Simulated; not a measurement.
The system is Y2CBr2 (model structure).

The cell holds 5 atoms: 2 Y, 2 Br and 1 C. Its edges and angles: a = 3.768 Å, b = 3.768 Å, c = 21.530 Å, α = 90.0°, β = 90.0°, γ = 120.0°. All I replaced by Br in a single layer of Y2CI2. Vacuum lies along c.

```xyz
5
Lattice="3.7679 0.0000 0.0000 -1.8839 3.2631 0.0000 0.0000 0.0000 21.5300" Properties=species:S:1:pos:R:3
Y     1.8839    1.0877    9.4316
Y     0.0000    0.0000   12.0984
Br    0.0000    0.0000    7.4992
Br    1.8839    1.0877   14.0308
C     0.0000    2.1754   10.7650
```

Level of theory: DFT, LDA, plane-wave PAW, default files, scalar-relativistic, independent-particle optical response without local fields. Run with response mesh 12×12×1, line width 0.05 eV, cutoff 420 eV, fixed occupations, geometry relaxed. Values taken over the cell's volume include its vacuum. Excitons and phonon-assisted transitions are missing, and so are local fields; LDA gaps are as a rule too small, which pulls the onset down and the polarisability up.

**Question.** What does the calculation give for the Im polarisability per area against photon energy?

Light drives vertical transitions, so the absorption sets in only above the least direct gap, 0.87 eV, apart from the broadening. Distinct peaks of the Im polarisability per area, E ∥ x or y stand at 0.95, 4.85, 5.85, 6.35 and 9.45 eV; the one at 0.95 eV is strongest. It passes 3 % of its top at 0.85 eV.

The Im polarisability per area, E ∥ x or y has structure finer than the step of the table below, so its rows give means over 0.5 eV, whole bins alone (the curve runs from 0 to 12 eV). Peaks (eV: height): 0.95: 11.0, 4.25: 3.47, 4.85: 6.82, 5.85: 5.95, 6.35: 10.7, 9.45: 3.72.

The Im polarisability per area, E ∥ x or y by photon energy; means over each step:

photon energy (eV), Im polarisability per area, E ∥ x or y (Å) and a bar:
```
      0.5        0.0 
      1.0        7.0 ###########################
      1.5        4.8 ###################
      2.0        3.5 ##############
      2.5        3.0 ############
      3.0        1.7 #######
      3.5        1.2 #####
      4.0        1.6 ######
      4.5        2.6 ##########
      5.0        4.7 ###################
      5.5        4.8 ###################
      6.0        5.3 #####################
      6.5        7.6 ##############################
      7.0        6.1 ########################
      7.5        3.8 ###############
      8.0        2.3 #########
      8.5        2.7 ###########
      9.0        2.5 ##########
      9.5        3.0 ############
     10.0        2.9 ###########
     10.5        2.5 ##########
     11.0        1.8 #######
     11.5        1.8 #######
```

The run (SCF and optical response, LDA, Y2CBr2, 5 atoms, k-mesh 8×8×1, cutoff 420 eV, dense mesh 12×12×1) took 31 s on 4 threads of AMD EPYC 7R43 (Zen 3), shared host.

[Logs are printed without paths, hosts, clocks, repeated set-up lines and the standing remarks that a program may print on its own settings, such as how far it seeks lower states.]

[Hosts, paths, dates, database ids (printed as entryN), source tags and the programs' standing remarks are cut or masked in the printed files.]
